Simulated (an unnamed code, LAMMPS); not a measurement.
# Relaxing water on NaF(100), from a frame at 300 K (148 atoms)

Wanted: the relaxed structure of water on NaF(100), from a frame at 300 K (148 atoms) and its electronic structure.

Program: the unnamed code. Level of theory: Kohn-Sham DFT, PBE+D4, PAW (set soft_2), plane waves. Results are calculated unless marked as measured.

## Step 1: Starting point

The cell holds 148 atoms: 32 Na, 32 F, 28 O and 56 H. Cell: a = 9.260 Å, b = 9.260 Å, c = 19.343 Å, α = 90.0°, β = 90.0°, γ = 90.0°. It derives from NaF (NaF(100), 4 layers, 2 x 2 surface cells, a = 4.63 A). 28 H2O placed at random, at 0.997 g/cm³, on a fixed slab of NaF(100), 4 layers, 2 x 2 surface cells, a = 4.63 Å, filling the gap to the slab's periodic image; overlaps pushed apart, then 10 ps at 400 K with Joung-Cheatham ions (J. Phys. Chem. B 112, 9020 (2008)); SPC/E water (Berendsen, Grigera and Straatsma, J. Phys. Chem. 91, 6269 (1987)). Snapshot after 20 ps at 300 K and fixed volume. Regions: solid, 64 atoms (32 Na and 32 F); liquid, 84 atoms (28 O and 56 H).

Limits known from the start: The network of contacts between molecules at the start is that of the classical potential that made the cell. Sampling is at Γ alone, for a cell whose shortest periodic width is 9 Å.

## Step 2: How the cell was made

A classical potential makes the cell.

This step: classical MD, Joung-Cheatham ions (J. Phys. Chem. B 112, 9020 (2008)); SPC/E water (Berendsen, Grigera and Straatsma, J. Phys. Chem. 91, 6269 (1987)) (LAMMPS 22 Jul 2025 - Update 4).

File in.lmp:

```
# water on NaF(100)
units real
atom_style full
boundary p p p
bond_style harmonic
angle_style harmonic
dihedral_style opls
improper_style harmonic
special_bonds lj 0 0 0.5 coul 0 0 0.75
read_data data.lmp
group solid id <= 64
group liq subtract all solid
fix hold solid setforce 0 0 0
neigh_modify exclude group solid solid
neigh_modify delay 0 every 1 check yes one 4000
comm_modify cutoff 12.0
timestep 0.5
thermo_style custom step time temp pe press density
compute tl liq temp
thermo_modify temp tl
thermo_modify norm yes
# push overlapping molecules apart
pair_style soft 2.6
pair_coeff * * 0.0
variable a equal ramp(1,60)
fix ad all adapt 1 pair soft a * * v_a
velocity liq create 400 525706 mom yes dist gaussian
fix lim liq nve/limit 0.03
fix lan liq langevin 400 400 50 525707 zero yes
thermo 1000
run 3000 post no
unfix ad
pair_style lj/cut/coul/long 8.3
pair_modify mix arithmetic
# [... 23 lines left out ...]
compute msd liq msd com yes
thermo 5000
fix md liq nvt temp 300 300 100
run 20000 post no
print "== T300: mean square displacement over the hold $(c_msd[4]:%.2f) A^2"
unfix md
uncompute msd
write_dump all custom T300.dump id type xs ys zs modify sort id
```

Started as:

```console
$ lmp -in in.lmp -log none -nocite
```

Numbers of over 12 decimals in the logs are rounded to 6 here.

Output:

```text
LAMMPS (22 Jul 2025 - Update 4)
Reading data file ...
  orthogonal box = (0 0 0) to (9.26 9.26 19.3427)
  148 atoms
  orthogonal box = (0 0 0) to (9.26 9.26 19.3427)
  56 bonds
  28 angles
WARNING: Temperature for thermo pressure is not for group all
   Step          Time           Temp          PotEng         Press         Density
         0   0              400            0.16916385     5488.8541      1.8502138
      1000   500            380.34395      0.53136634     16379.471      1.8502138
      2000   1000           413.20627      0.46696167     25779.512      1.8502138
      3000   1500           447.86248      0.43380185     14616.274      1.8502138
3000 steps with 148 atoms
PPPM initialization ...
  G vector (1/distance) = 0.34598144
  grid = 8 8 15
  estimated relative force accuracy = 4.8921782e-05
[... 21 lines left out ...]
      2500   1500           391.56026     -30.059044      3125.47        1.8502138
[... 4 lines left out ...]
10000 steps with 148 atoms
WARNING: Neighbor exclusions used with KSpace solver may give inconsistent Coulombic energies
   Step          Time           Temp          PotEng         Press         Density
[... 4 lines left out ...]
5000 steps with 148 atoms
WARNING: Neighbor exclusions used with KSpace solver may give inconsistent Coulombic energies
   Step          Time           Temp          PotEng         Press         Density
[... 2 lines left out ...]
     25000   24000          240.52605     -30.319641      2201.8885      1.8502138
     30000   29000          273.3235      -30.298179      3725.1285      1.8502138
     35000   34000          297.45376     -30.344054      2160.1931      1.8502138
     37000   36000          351.76164     -30.360587      4044.6128      1.8502138
20000 steps with 148 atoms
== T300: mean square displacement over the hold 18.72 A^2
```

The input also reads data.lmp (atoms, bonds and types; not printed here).

## Step 3: Single point at the start

The forces at the start show how far the geometry lies from a minimum of this functional.

File input.yaml:

```yaml
crystal:
  lattice:
    - [9.26, 0.0, 0.0]
    - [0.0, 9.26, 0.0]
    - [0.0, 0.0, 19.3427]
  atoms:
    - { symbol: Na, position: [0.0, 0.0, 0.0] }
    - { symbol: F, position: [0.25, 0.0, 0.0] }
    - { symbol: Na, position: [0.0, 0.25, 0.11968] }
    - { symbol: F, position: [0.25, 0.25, 0.11968] }
    - { symbol: Na, position: [0.25, 0.0, 0.11968] }
    - { symbol: F, position: [0.0, 0.0, 0.11968] }
    - { symbol: Na, position: [0.25, 0.25, 0.0] }
    - { symbol: F, position: [0.0, 0.25, 0.0] }
    - { symbol: Na, position: [0.0, 0.0, 0.23937] }
    - { symbol: F, position: [0.25, 0.0, 0.23937] }
    - { symbol: Na, position: [0.0, 0.25, 0.35905] }
    - { symbol: F, position: [0.25, 0.25, 0.35905] }
    - { symbol: Na, position: [0.25, 0.0, 0.35905] }
    - { symbol: F, position: [0.0, 0.0, 0.35905] }
    - { symbol: Na, position: [0.25, 0.25, 0.23937] }
    - { symbol: F, position: [0.0, 0.25, 0.23937] }
    - { symbol: Na, position: [0.0, 0.5, 0.0] }
    - { symbol: F, position: [0.25, 0.5, 0.0] }
    - { symbol: Na, position: [0.0, 0.75, 0.11968] }
    - { symbol: F, position: [0.25, 0.75, 0.11968] }
    - { symbol: Na, position: [0.25, 0.5, 0.11968] }
    - { symbol: F, position: [0.0, 0.5, 0.11968] }
    - { symbol: Na, position: [0.25, 0.75, 0.0] }
    - { symbol: F, position: [0.0, 0.75, 0.0] }
    - { symbol: Na, position: [0.0, 0.5, 0.23937] }
    - { symbol: F, position: [0.25, 0.5, 0.23937] }
    - { symbol: Na, position: [0.0, 0.75, 0.35905] }
    - { symbol: F, position: [0.25, 0.75, 0.35905] }
    - { symbol: Na, position: [0.25, 0.5, 0.35905] }
    - { symbol: F, position: [0.0, 0.5, 0.35905] }
    - { symbol: Na, position: [0.25, 0.75, 0.23937] }
    - { symbol: F, position: [0.0, 0.75, 0.23937] }
    [... 110 atom lines left out ...]
    - { symbol: O, position: [0.02714, 0.86013, 0.77053] }
    - { symbol: H, position: [0.11804, 0.85322, 0.79824] }
    - { symbol: H, position: [0.04622, 0.8272, 0.72215] }
    - { symbol: O, position: [0.33681, 0.63235, 0.82748] }
    - { symbol: H, position: [0.29972, 0.73376, 0.82825] }
    - { symbol: H, position: [0.41028, 0.61965, 0.86488] }
kpoints:
  mp_grid: { grid: [1, 1, 1] }
hamiltonian:
  xc: pbe
  dispersion: d4
scf:
  occupations: { method: fixed }
output:
  forces: true
  stress: true
  populations: intrinsic
  dos:
    method: { smearing: { sigma: 0.15 } }
    de: 0.1
    projected:
      site_lists:
        F: [F]
        H: [H]
        Na: [Na]
        O: [O]
        solid: [0, 1, 2, 3, 4, 5, 6, 7, 8, 9, 10, 11, 12, 13, 14, 15, 16, 17, 18, 19, 20, 21, 22, 23, 24, 25, 26, 27, 28, 29, 30, 31, 32, 33, 34, 35, 36, 37, 38, 39, 40, 41, 42, 43, 44, 45, 46, 47, 48, 49, 50, 51, 52, 53, 54, 55, 56, 57, 58, 59, 60, 61, 62, 63]
  eigenvalues: true
```

Started as:

```console
$ dft run input.yaml --threads 4 --pin off --max-ram 8192MiB --backend cpu --events-out ev --progress --plain --runs-dir out
```

Output:

```text
Engine: dft, aarch64-unknown-linux-gnu
Pseudopotentials: kind: paw
Pseudopotential: Na, paw, valence charge 9, recommended cutoff 420 eV (normal), Na.paw
Pseudopotential: F, paw, valence charge 7, recommended cutoff 420 eV (normal), F.paw
Pseudopotential: O, paw, valence charge 6, recommended cutoff 420 eV (normal), O.paw
Pseudopotential: H, paw, valence charge 1, recommended cutoff 420 eV (normal), H.paw
[... 5 lines on functional and potentials left out ...]
Crystal: 148 atoms, lattice volume = 1658.590 Å³
Basis set: ecut = 420 eV, 32389 PW (Γ), exchange–correlation on 128×128×270 points (8 copies of the dense FFT grid, shifted against one another)
Bands: 516, of which v1, the nominal top of the filled ones, is band 368 counted from 1 (367 counted from 0)
Symmetry: 1 space group operations
Space group: P1 (ITA 1), of the structure as read, at distance tolerance 1.2e-4 Å
k-points: 1
[... 9 lines on functional and potentials left out ...]
Initial density: superposition of atomic densities (neutral atoms: chi_scale 0, normalization atom), corrected by the library's trained network
Initial wavefunctions: pseudopotential atomic-orbital guess
Functional: x = pbe(κ = 0.804, μ = 0.219515), c = pbe(β = 0.066725)
SCF iter   1: F=—  HF=-90309.487000 eV  |F-HF|=—  |Δ(HF+E_count)|=         —  Δρ=2.15e-3  dr2=7.88e-2  ethr=1.77e-3  ⟨swp⟩=4.0  Hψ=1660  notcnv=0  defer=145
preconditioner: auto → Resta (q_TF=auto, 2.383 Å⁻¹)  ε∞=2.2  [insulator: Δε(μ)=4.414 eV  Ē_g=21.334 eV  n_scr=386 (ndim 8)  ℏωp=23.6 eV  f_vac=0.225  ε∞_Penn≈2.2]
SCF iter   2: F=—  HF=-90309.414050 eV  |F-HF|=—  |Δ(HF+E_count)|=   7.29e-2  Δρ=1.06e-3  dr2=1.73e-2  ethr=1.07e-5  ⟨swp⟩=2.0  Hψ=800  notcnv=0  defer=146
SCF iter   3: F=—  HF=-90309.402845 eV  |F-HF|=—  |Δ(HF+E_count)|=   1.12e-2  Δρ=4.24e-4  dr2=4.25e-3  ethr=2.35e-6  ⟨swp⟩=2.0  Hψ=589  notcnv=0  defer=146
SCF iter   4: F=—  HF=-90309.401743 eV  |F-HF|=—  |Δ(HF+E_count)|=   1.10e-3  Δρ=1.42e-4  dr2=3.43e-4  ethr=5.77e-7  ⟨swp⟩=2.0  Hψ=589  notcnv=0  defer=146
SCF iter   5: F=—  HF=-90309.401748 eV  |F-HF|=—  |Δ(HF+E_count)|=   5.09e-6  Δρ=6.87e-5  dr2=6.23e-5  ethr=4.66e-8  ⟨swp⟩=2.0  Hψ=590  notcnv=0  defer=145
SCF iter   6: F=—  HF=-90309.399140 eV  |F-HF|=—  |Δ(HF+E_count)|=   2.61e-3  Δρ=6.23e-5  dr2=3.56e-5  ethr=8.46e-9  ⟨swp⟩=2.0  Hψ=886  notcnv=0  defer=146
SCF iter   7: F=—  HF=-90309.399136 eV  |F-HF|=—  |Δ(HF+E_count)|=   4.04e-6  Δρ=2.25e-5  dr2=3.79e-6  ethr=4.83e-9  ⟨swp⟩=2.0  Hψ=681  notcnv=0  defer=146
SCF iter   8: F=—  HF=-90309.399141 eV  |F-HF|=—  |Δ(HF+E_count)|=   4.97e-6  Δρ=1.07e-5  dr2=1.12e-6  ethr=5.15e-10  ⟨swp⟩=2.0  Hψ=744  notcnv=0  defer=146
SCF iter   9: F=—  HF=-90309.399141 eV  |F-HF|=—  |Δ(HF+E_count)|=   9.27e-8  Δρ=4.26e-6  dr2=1.78e-7  ethr=1.52e-10  ⟨swp⟩=3.0  Hψ=727  notcnv=0  defer=146
SCF iter  10: F=-90309.399141 eV  HF=-90309.399141 eV  |F-HF|=1.51e-9  |Δ(HF+E_count)|=   3.61e-8  Δρ=8.28e-7  dr2=9.41e-9  ethr=1.36e-11  ⟨swp⟩=16.0  Hψ=3438  notcnv=0
SCF 1 converged in 10 iterations: F = -90309.399141 eV  dr2 = 9.41e-9
  greatest PAW one-centre occupation: 0.999 electrons in one spin orbital (limit 2), on the Na atom at site 26 (counted from 0), in its partial waves of l = 0
SCF converged after 10 iterations
Free energy (F): -90309.399141 eV
Harris-Foulkes:  -90309.399141 eV  (|F-HF|=1.51e-9)
Internal energy: -90309.399141 eV  (E = F + TS)
E sigma→0 (E₀):  -90309.399141 eV
Fermi energy:    -0.033531 eV
--- Per-component energies (eV) ---
  E_band       = -10420.923464
  E_kinetic    = 16185.078122
  E_local      = -161749.422082  (includes V_loc(G=0)·N_el)
  E_nonlocal   = 7477.899108
  E_hartree    = 70140.390640
  E_xc         = -6386.061969
  E_vxc        = -8179.520960  (∫ρ·V_xc dr)
  E_paw        = -19306.716977  (= ΣΔE_a)
  E_vpaw       = -4435.826955  (= ΣTr[D̂ρ^β])
  E_aug_tail   = 0.070864  (compensation charges beyond the density's cutoff)
  E_ewald      = 3335.108102
  E_disp       = -5.744950  (pairwise vdW)
  E_smearing   = -0.000000  (= −TS)
  E_closure    = -0.000000  (closes the sum)
  Σ components = -90309.399141   (vs F -90309.399141, Δ=0.00e0)
--- Forces (eV/Å), atoms counted from 1 ---
  atom   1  Na    -0.18894950    -0.03054940    -0.11550268
  atom   2  F     -0.07350734     0.23181725     0.20377725
  atom   3  Na    -0.00859698     0.02918395     0.03435621
  atom   4  F      0.03805408    -0.06668247    -0.08295092
  atom   5  Na    -0.01979477    -0.03727071     0.12289757
  atom   6  F      0.03754997     0.03901392    -0.02385329
  atom   7  Na    -0.18219105     0.28405348    -0.11390983
  atom   8  F      0.29199466     0.13511152     0.24160419
  atom   9  Na     0.01759509     0.01064309    -0.04924335
  atom  10  F      0.00113557     0.01068347    -0.02784046
  atom  11  Na    -0.04954953     0.19701214     0.19443480
  atom  12  F      0.02724375    -0.06830225    -0.20853769
  atom  13  Na     0.16969821    -0.09056290     0.15739459
  atom  14  F     -0.02130351    -0.00673742    -0.05467242
[...]
atom 147  H      0.89869080    -0.56992964     0.48882150
  atom 148  H     -0.60094184     0.48218956    -0.82148235
  max |Σ_I F_I| component: 7.79e-5 eV/Å
--- Stress (GPa, compression-positive) ---
       -0.476995       0.222292      -0.022892
        0.222292      -0.475709       0.220881
       -0.022892       0.220881      -1.415438
  P = ⅓ Tr σ = -0.7894 GPa (-7.894 kbar)
--- Band table (eV) ---
  k-point 0: bands = ["-49.0685", "-49.0056", "-48.8926", "-48.8926", [... 500 levels ...], "12.9713", "13.0160", "13.0284", "13.0645", "13.0898", "13.1355", "13.1483", "13.1934", "13.2115", "13.2954", "13.3283", "13.3690"]
--- intrinsic populations: 148 sites ---
  site symbol       q [e]
     0     Na      8.1921
     1      F      7.7394
     2     Na      8.2094
[...]
147      H      0.6104
  spilling = 0.000000 (of n_electrons = 736.000000)
```

It took 34 s on 4 threads of Arm Neoverse V2, shared host; peak memory 2.4 GiB; 2.2 min of CPU time.

In the SCF lines HF is the Harris–Foulkes energy and dr2 the Hartree energy of the density residual, in eV; the loop may stop once dr2 is under the threshold and the program's other checks hold. Hψ counts applications of the Hamiltonian.

Numbers from this run:

* free energy: -90309.3991 eV
* free energy per atom: -610.1986 eV/atom
* SCF cycles: 10
* pressure: -0.7894 GPa
* r.m.s. force component: 0.38 eV/Å
* longest force: 1.539 eV/Å
* Fermi energy: -0.03353 eV
* gap (highest filled to lowest empty level): 4.274 eV

The r.m.s. force component of 0.38 eV/Å and the pressure of -0.79 GPa set the starting point.

Neighbours are counted within 1.21 Å (H-O), 2.73 Å (F-Na), 3.09 Å (Na-O).

Length of the force by element and coordination:

| element | coordination | atoms | mean length of the force (eV/Å) | spread | least | most |
| --- | --- | --- | --- | --- | --- | --- |
| F | all | 32 | 0.131 | 0.0974 | 0.0298 | 0.402 |
| F | 5 | 16 | 0.199 | 0.0967 | 0.0591 | 0.402 |
| F | 6 | 16 | 0.0628 | 0.0196 | 0.0298 | 0.113 |
| H | all | 56 | 0.865 | 0.293 | 0.243 | 1.54 |
| Na | all | 32 | 0.198 | 0.148 | 0.025 | 0.543 |
| Na | 5 | 6 | 0.329 | 0.0667 | 0.224 | 0.441 |
| Na | 6 | 25 | 0.160 | 0.141 | 0.025 | 0.543 |
| Na | 7 | 1 | 0.381 | 0 | 0.381 | 0.381 |
| O | all | 28 | 0.661 | 0.290 | 0.219 | 1.47 |
| O | 2 | 17 | 0.747 | 0.281 | 0.269 | 1.47 |
| O | 3 | 11 | 0.529 | 0.251 | 0.219 | 1.17 |

(Part 1 of 3 ends here.)

[Logs are printed without paths, hosts, clocks, repeated set-up lines and the standing remarks that a program may print on its own settings, such as how far it seeks lower states.]

[Hosts, paths, dates, database ids (printed as entryN), source tags and the programs' standing remarks are cut or masked in the printed files.]
